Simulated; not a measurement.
# WO3 (P6/mmm): converging the G0W0 gap

How do accuracy and time trade against each other in G0W0 on WO3 (P6/mmm)?

Program: an electronic-structure code. Level of theory: G0W0 on LDA, plane waves, PAW. Results are calculated unless marked as measured.

## (1) Starting point

The structure is hexagonal, space group P6/mmm (No. 191). Conventional cell: a = 7.298 Å, b = 7.298 Å, c = 3.899 Å, α = 90.00°, β = 90.00°, γ = 120.00°. Nearest to W lie 6 O at 1.89 to 1.95 Å. Nearest to O lie 2 W at 1.95 Å. Nearest to O lie 2 W at 1.89 Å. Farther neighbours and most contacts between anions are not listed.

The cell and positions come from the Crystallography Open Database and are kept as given unless a step says otherwise. Spin-orbit coupling is left out unless a step names it.

## (2) 605 empty bands, screening to 130 eV

Now the one-shot GW correction: screening in the RPA, then the self-energy of the levels asked for. This step takes hard PAW files.

The input, input.yaml:

```yaml
crystal:
  lattice:
    - [7.298, 0.0, 0.0]
    - [-3.649, 6.3202533968, 0.0]
    - [0.0, 0.0, 3.899]
  atoms:
    - { symbol: W, position: [0.5, 0.0, 0.0] }
    - { symbol: W, position: [0.5, 0.5, 0.0] }
    - { symbol: W, position: [0.0, 0.5, 0.0] }
    - { symbol: O, position: [0.5, 0.0, 0.5] }
    - { symbol: O, position: [0.5, 0.5, 0.5] }
    - { symbol: O, position: [0.0, 0.5, 0.5] }
    - { symbol: O, position: [0.212, 0.424, 0.0] }
    - { symbol: O, position: [0.788, 0.212, 0.0] }
    - { symbol: O, position: [0.576, 0.788, 0.0] }
    - { symbol: O, position: [0.788, 0.576, 0.0] }
    - { symbol: O, position: [0.212, 0.788, 0.0] }
    - { symbol: O, position: [0.424, 0.212, 0.0] }
kpoints:
  mp_grid: { grid: [6, 6, 6] }
hamiltonian:
  xc: lda
  pseudopotentials: { kind: paw, source: dft }
scf:
  occupations: { method: fixed }
gw:
  n_empty_bands: 605
  ecut_chi: 130.0
  qp_bands: [v4, c4]
  qp_kpoints: band_edges
  screening: { model: contour_deformation }
```

Run with:

```bash
$ dft run input.yaml --threads 16 --pin off --max-ram 82944MiB --backend cuda --events-out ev --progress --plain --runs-dir out --devices 1 --max-vram 78GiB
```

Numbers of over 12 decimals in the logs are rounded to 6 here.

Log:

```text
GPUs: using 1 of 1 available (devices: 1).
Engine: dft, aarch64-unknown-linux-gnu
Pseudopotentials: kind: paw
Pseudopotential: W, paw, valence charge 28, recommended cutoff 760 eV (normal), W.paw
Pseudopotential: O, paw, valence charge 6, recommended cutoff 930 eV (normal), O.paw
Functional definition: SPW92
  exchange = slater_x
  correlation = pw_c
[...]
Crystal: 12 atoms, lattice volume = 179.842 Å³
Basis set: ecut = 930 eV, 11599 PW (Γ)
Bands: 83, of which v1, the nominal top of the filled ones, is band 69 counted from 1 (68 counted from 0)
Symmetry: 24 space group operations
Space group: P6/mmm (ITA 191), of the structure as read, at distance tolerance 5.6e-5 Å
k-points: 28 of 216
Non-local potential: W, projectors of the file, l = 0: 3, l = 1: 3, l = 2: 2, l = 3: 3
Non-local potential: O, projectors of the file, l = 0: 2, l = 1: 2, l = 2: 1
PAW form: soft (Blöchl's): semilocal exchange-correlation on the pseudo side does not see the compensation charge
PAW frozen core: W, regenerated for the run's functional, and the local potential with it (the file was generated under x = pbe(κ = 0.804, μ = 0.219515), c = pbe(β = 0.066725))
PAW frozen core: O, regenerated for the run's functional, and the local potential with it (the file was generated under x = pbe(κ = 0.804, μ = 0.219515), c = pbe(β = 0.066725))
PAW one-centre angular grid: W, 590 points (default); XC on 64 Gauss nodes
PAW one-centre angular grid: O, 110 points (default); XC on 64 Gauss nodes
Initial density: superposition of atomic densities (chi_scale 0.1, normalization cell, long waves kept (reshape's long-wave potential 0.09 eV rms))
Initial wavefunctions: pseudopotential atomic-orbital guess
[...]
Functional: x = slater, c = lda
SCF iter   1: F=—  HF=-57878.243855 eV  |F-HF|=—  |Δ(HF+E_count)|=         —  Δρ=9.39e-2  dr2=1.30e1  ethr=3.10e-3  ⟨swp⟩=4.9  Hψ=8677  notcnv=0  defer=309
preconditioner: auto → Resta (q_TF=auto, 2.610 Å⁻¹)  ε∞=3.1  [insulator: Δε(μ)=1.739 eV  Ē_g=20.548 eV  n_scr=56 (ndim 8)  ℏωp=29.6 eV  f_vac=0.250  ε∞_Penn≈3.1]
SCF iter   2: F=—  HF=-57875.689428 eV  |F-HF|=—  |Δ(HF+E_count)|=    2.55e0  Δρ=5.10e-2  dr2=3.20e0  ethr=3.10e-3  ⟨swp⟩=3.0  Hψ=4010  notcnv=0  defer=306
SCF iter   3: F=—  HF=-57875.132183 eV  |F-HF|=—  |Δ(HF+E_count)|=   5.57e-1  Δρ=2.10e-2  dr2=5.59e-1  ethr=2.32e-3  ⟨swp⟩=2.8  Hψ=3324  notcnv=0  defer=305
SCF iter   4: F=—  HF=-57875.001930 eV  |F-HF|=—  |Δ(HF+E_count)|=   1.30e-1  Δρ=8.12e-3  dr2=8.55e-2  ethr=4.05e-4  ⟨swp⟩=2.0  Hψ=3730  notcnv=0  defer=329
SCF iter   5: F=—  HF=-57874.981915 eV  |F-HF|=—  |Δ(HF+E_count)|=   2.00e-2  Δρ=2.52e-3  dr2=1.33e-2  ethr=6.20e-5  ⟨swp⟩=2.0  Hψ=3815  notcnv=0  defer=330
SCF iter   6: F=—  HF=-57874.982255 eV  |F-HF|=—  |Δ(HF+E_count)|=   3.39e-4  Δρ=1.31e-3  dr2=3.76e-3  ethr=9.61e-6  ⟨swp⟩=2.0  Hψ=3214  notcnv=0  defer=332
[...]
SCF iter   8: F=—  HF=-57874.984111 eV  |F-HF|=—  |Δ(HF+E_count)|=   6.86e-4  Δρ=1.16e-4  dr2=4.24e-5  ethr=3.72e-7  ⟨swp⟩=2.0  Hψ=3162  notcnv=0  defer=152
SCF iter   9: F=—  HF=-57874.984239 eV  |F-HF|=—  |Δ(HF+E_count)|=   1.28e-4  Δρ=2.30e-5  dr2=1.69e-6  ethr=3.07e-8  ⟨swp⟩=2.0  Hψ=3213  notcnv=0  defer=140
SCF iter  10: F=-57874.984248 eV  HF=-57874.984248 eV  |F-HF|=3.09e-7  |Δ(HF+E_count)|=   8.74e-6  Δρ=6.59e-6  dr2=8.81e-8  ethr=7.25e-11  ⟨swp⟩=11.2  Hψ=11216  notcnv=0
SCF 1 converged in 10 iterations: F = -57874.984248 eV  dr2 = 8.81e-8
  greatest PAW one-centre occupation: 0.998 electrons in one spin orbital (limit 2), on the W atom at site 2 (counted from 0), in its partial waves of l = 3
[...]
NSCF: frozen V_eff on 28 k-points, pencils in batches of 32, up to order 332
the band table was solved once the SCF had ended and its energy, with any forces and stress, was formed, with the checks that follow a solve (9716 applications of the Hamiltonian). They found nothing against the state; the energy, forces and stress were not computed again (output.eigenvalues in the input reference)
concurrent solve slots: 14 of 16 are kept, ahead of what memory takes: no pass of the eigensolver takes more rounds on 14
[...]
NSCF: frozen V_eff on 28 k-points
G₀W₀ screening: q 1/28
[... further progress lines ...]
SCF converged after 10 iterations
[...]
18    73      9.1902   -17.1453    -4.5462   -22.4935  0.6988    10.0180     9.9922  root
    19    66      4.9113   -25.1384     4.6671   -20.3901  0.6657     4.8299     4.8301  root
    19    67      5.7041   -25.9112     4.6818   -21.1769  0.6756     5.6516     5.6517  root
    19    68      5.8791   -26.0878     4.6845   -21.3600  0.6770     5.8358     5.8358  root
    19    69      5.8936   -26.1118     4.6863   -21.3834  0.6768     5.8514     5.8515  root
    19    70      8.5561   -17.2249    -4.1835   -22.2504  0.7270     9.4201     9.3980  root
    19    71      8.9730   -17.1321    -4.5577   -22.5542  0.7196     9.8649     9.8375  root
    19    72      9.7689   -17.3128    -4.8564   -22.9836  0.6842    10.6077    10.5834  root
    19    73      9.8201   -17.3542    -4.9176   -23.0890  0.6829    10.6618    10.6372  root
    20    66      4.7393   -24.9933     4.7620   -20.1534  0.6550     4.6611     4.6613  root
    20    67      4.8673   -25.3652     4.6092   -20.6923  0.6627     4.8035     4.8037  root
    20    68      4.9922   -25.6227     4.6012   -20.9336  0.6772     4.9040     4.9043  root
    20    69      5.2078   -25.8328     4.6028   -21.1606  0.6773     5.1381     5.1383  root
    20    70      6.9350   -16.3153    -3.8175   -20.8786  0.7497     7.6939     7.6807  root
    20    71      7.7219   -16.7665    -3.8848   -21.4153  0.7334     8.5027     8.4860  root
    20    72      8.4790   -16.6908    -4.2364   -21.7543  0.7315     9.3271     9.3062  root
    20    73      8.5778   -16.9429    -4.2478   -21.9849  0.7157     9.3952     9.3721  root
    22    66      5.3246   -25.5696     4.6794   -20.8253  0.6703     5.2596     5.2597  root
    22    67      5.3532   -25.6317     4.6631   -20.9067  0.6718     5.2912     5.2913  root
    22    68      5.5542   -25.7675     4.6985   -21.0116  0.6726     5.4967     5.4969  root
    22    69      5.6378   -25.7899     4.7098   -21.0231  0.6731     5.5808     5.5809  root
    22    70      8.5124   -16.7586    -4.2737   -21.8650  0.7304     9.3665     9.3451  root
    22    71      9.1476   -17.0717    -4.5123   -22.3826  0.7000     9.9716     9.9462  root
    22    72      9.3803   -16.6882    -4.8022   -22.2947  0.6992    10.2120    10.1845  root
[...]
27    66      5.1217   -25.3901     4.6426   -20.6784  0.6695     5.0524     5.0526  root
    27    67      5.6516   -25.8376     4.6859   -21.0954  0.6744     5.5952     5.5954  root
    27    68      5.7412   -25.9629     4.6750   -21.2394  0.6759     5.6926     5.6928  root
    27    69      5.7412   -25.9629     4.6750   -21.2394  0.6759     5.6926     5.6928  root
    27    70      8.4361   -16.4589    -4.3457   -21.6361  0.7339     9.2885     9.2676  root
    27    71      9.9355   -16.9328    -5.0789   -22.8207  0.6842    10.7724    10.7445  root
    27    72      9.9355   -16.9328    -5.0789   -22.8207  0.6842    10.7724    10.7445  root
    27    73      9.9634   -16.9459    -5.2382   -23.0383  0.6909    10.8518    10.8177  root
```

The job ended after 4 min (1 × NVIDIA GB200 (shared by 2 runs) with 16 threads of Arm Neoverse V2, shared host; peak memory 7.6 GiB).

In the SCF lines HF is the Harris–Foulkes energy and dr2 the Hartree energy of the density residual, in eV; the loop may stop once dr2 is under the threshold and the program's other checks hold. Hψ counts applications of the Hamiltonian.

Numbers from this step:

- bands summed: 674
- RPA ε∞ on this mesh (eigenvalues): 7.315, 7.315, 10.93
- plane waves in the screening matrix: 607
- q-points in the mesh: 216
- G0W0 gap on the mesh: 1.317 eV
- k of the valence top: 0, 0, -0.5
- k of the conduction bottom: 0, 0, 0
- starting gap on the mesh: 0.5204 eV
- Z at the valence top: 0.6773
- Z at the conduction bottom: 0.7611
- least direct G0W0 gap on the computed points: 2.222 eV

The gap on the mesh goes from 0.52 eV to 1.32 eV, a correction of +0.80 eV. Between the two edge states, bare exchange in place of the xc potential would open the gap by 9.55 eV, and correlation takes back 8.76 eV.

## (3) 1242 empty bands, screening to 210 eV

Another rung: the empty bands reach about as high as the screening cutoff, so the two stay in balance.

Edit input.yaml of step 2 so:

```diff
@@ -26,4 +26,4 @@
 gw:
-  n_empty_bands: 605
-  ecut_chi: 130.0
+  n_empty_bands: 1242
+  ecut_chi: 210.0
   qp_bands: [v4, c4]
```

Log:

```text
GPUs: using 1 of 1 available (devices: 1).
[...]
Crystal: 12 atoms, lattice volume = 179.842 Å³
Basis set: ecut = 930 eV, 11599 PW (Γ)
Bands: 83, of which v1, the nominal top of the filled ones, is band 69 counted from 1 (68 counted from 0)
[... 1 set-up line as in the run before ...]
[...]
k-points: 28 of 216
[...]
SCF iter   1: F=—  HF=-57878.243855 eV  |F-HF|=—  |Δ(HF+E_count)|=         —  Δρ=9.39e-2  dr2=1.30e1  ethr=3.10e-3  ⟨swp⟩=4.9  Hψ=8677  notcnv=0  defer=309
[...]
SCF iter   6: F=—  HF=-57874.982255 eV  |F-HF|=—  |Δ(HF+E_count)|=   3.39e-4  Δρ=1.31e-3  dr2=3.76e-3  ethr=9.61e-6  ⟨swp⟩=2.0  Hψ=3214  notcnv=0  defer=332
[...]
SCF iter   8: F=—  HF=-57874.984111 eV  |F-HF|=—  |Δ(HF+E_count)|=   6.86e-4  Δρ=1.16e-4  dr2=4.24e-5  ethr=3.72e-7  ⟨swp⟩=2.0  Hψ=3162  notcnv=0  defer=152
[...]
SCF iter  10: F=-57874.984248 eV  HF=-57874.984248 eV  |F-HF|=3.09e-7  |Δ(HF+E_count)|=   8.74e-6  Δρ=6.59e-6  dr2=8.81e-8  ethr=7.25e-11  ⟨swp⟩=11.2  Hψ=11216  notcnv=0
SCF 1 converged in 10 iterations: F = -57874.984248 eV  dr2 = 8.81e-8
[...]
NSCF: frozen V_eff on 28 k-points, pencils in batches of 32, up to order 332
[...]
NSCF: frozen V_eff on 28 k-points
G₀W₀ screening: q 1/28
[... further progress lines ...]
SCF converged after 10 iterations
[...]
18    73      9.1902   -17.1453    -4.7657   -22.4935  0.6953     9.7855     9.7727  root
    19    66      4.9113   -25.1384     4.4611   -20.3901  0.6608     4.6207     4.6241  root
    19    67      5.7041   -25.9112     4.4500   -21.1769  0.6708     5.4172     5.4199  root
    19    68      5.8791   -26.0878     4.4470   -21.3600  0.6722     5.5958     5.5983  root
    19    69      5.8936   -26.1118     4.4486   -21.3834  0.6719     5.6112     5.6137  root
    19    70      8.5561   -17.2249    -4.4056   -22.2504  0.7240     9.1869     9.1758  root
    19    71      8.9730   -17.1321    -4.7787   -22.5542  0.7165     9.6303     9.6165  root
    19    72      9.7689   -17.3128    -5.0838   -22.9836  0.6804    10.3682    10.3559  root
[...]
27    70      8.4361   -16.4589    -4.5562   -21.6361  0.7310     9.0676     9.0571  root
    27    71      9.9355   -16.9328    -5.2996   -22.8207  0.6802    10.5373    10.5237  root
    27    72      9.9355   -16.9328    -5.2996   -22.8207  0.6802    10.5373    10.5237  root
    27    73      9.9634   -16.9459    -5.4590   -23.0383  0.6877    10.6148    10.5969  root
```

The job ended after 15 min (1 × NVIDIA GB200 (shared by 2 runs) with 16 threads; peak memory 17 GiB; 32 min of CPU time).

Numbers from this step:

```
bands summed                                 : 1311
RPA ε∞ on this mesh (eigenvalues)            : 7.298, 7.298, 10.91
plane waves in the screening matrix          : 1275
q-points in the mesh                         : 216
G0W0 gap on the mesh                         : 1.374 eV
k of the valence top                         : 0, 0, -0.5
k of the conduction bottom                   : 0, 0, 0
starting gap on the mesh                     : 0.5204 eV
Z at the valence top                         : 0.6724
Z at the conduction bottom                   : 0.7590
least direct G0W0 gap on the computed points : 2.262 eV
```

Against the run with 6×6×6 mesh, 605 empty bands, screening to 130 eV, hard PAW files, the gap moves by +0.06 eV.

## (4) The runs together

Times are wall times on 1 × NVIDIA GB200 (shared by 2 runs) with 16 threads of Arm Neoverse V2, shared host, good to a factor of about two.

| mesh | files | frequency | bands summed | cutoff (eV) | start (eV) | G0W0 (eV) | time | host memory (GiB) |
| --- | --- | --- | --- | --- | --- | --- | --- | --- |
| 6×6×6 | hard PAW | contour deformation | 674 | 130 | 0.520 | 1.317 | 4 min | 7.6 |
| 6×6×6 | hard PAW | contour deformation | 1311 | 210 | 0.520 | 1.374 | 15 min | 17 |

How the two edges are built up, in eV (the quasiparticle level is the starting level plus Σx plus Σc less Vxc):

| run | edge | start | Σx | Σc | Vxc | Z | QP |
| --- | --- | --- | --- | --- | --- | --- | --- |
| 674 bands | valence top | 5.96 | -26.18 | 4.69 | -21.45 | 0.68 | 5.92 |
| 674 bands | conduction bottom | 6.48 | -15.60 | -4.07 | -20.43 | 0.76 | 7.24 |
| 1311 bands | valence top | 5.96 | -26.18 | 4.45 | -21.45 | 0.67 | 5.68 |
| 1311 bands | conduction bottom | 6.48 | -15.60 | -4.25 | -20.43 | 0.76 | 7.05 |

## (5) Outcome

* 674 bands, 130 eV: 1.317 eV
* 1311 bands, 210 eV: 1.374 eV
* estimated limit in bands and cutoff: 1.43 eV
* mesh and start: 6×6×6, LDA

A line in one over the bands through the two rungs gives 1.43 eV, +0.06 eV from the top rung; with two points alone it is an unchecked estimate. The rungs stand 0.12 eV (674 bands) and 0.06 eV (1311 bands) from it. From 674 to 1311 bands the gap moves by +0.06 eV while the time grows 3.8-fold. Σc changes by −0.24 eV at the valence top and −0.18 eV at the conduction bottom, so the levels themselves move more than the gap between them. Gaps are over the mesh's points; an edge off the mesh would be missed. The 6×6×6 mesh is coarse for this cell (its supercell is 23 Å along the shortest edge). The RPA ε∞ on it, from the LDA start, is 7.30 and 10.91; such meshes misread the long-range screening, most where the gap is narrow. The many-body steps are scalar-relativistic: spin-orbit coupling is not in them.

[Paths, hosts, dates, memory and timing lines, banners, echoed tables and standing remarks are left out of the program output.]

[Logs are printed without paths, hosts, clocks, repeated set-up lines and the standing remarks that a program may print on its own settings, such as how far it seeks lower states.]

[Runs of the session that timed out or met a known fault of the program may be left out.]

[Cells called generated may have been cut or substituted from an entry of the Crystallography Open Database or the Materials Project.]

[Hosts, paths, dates, database ids (printed as entryN), source tags and the programs' standing remarks are cut or masked in the printed files.]
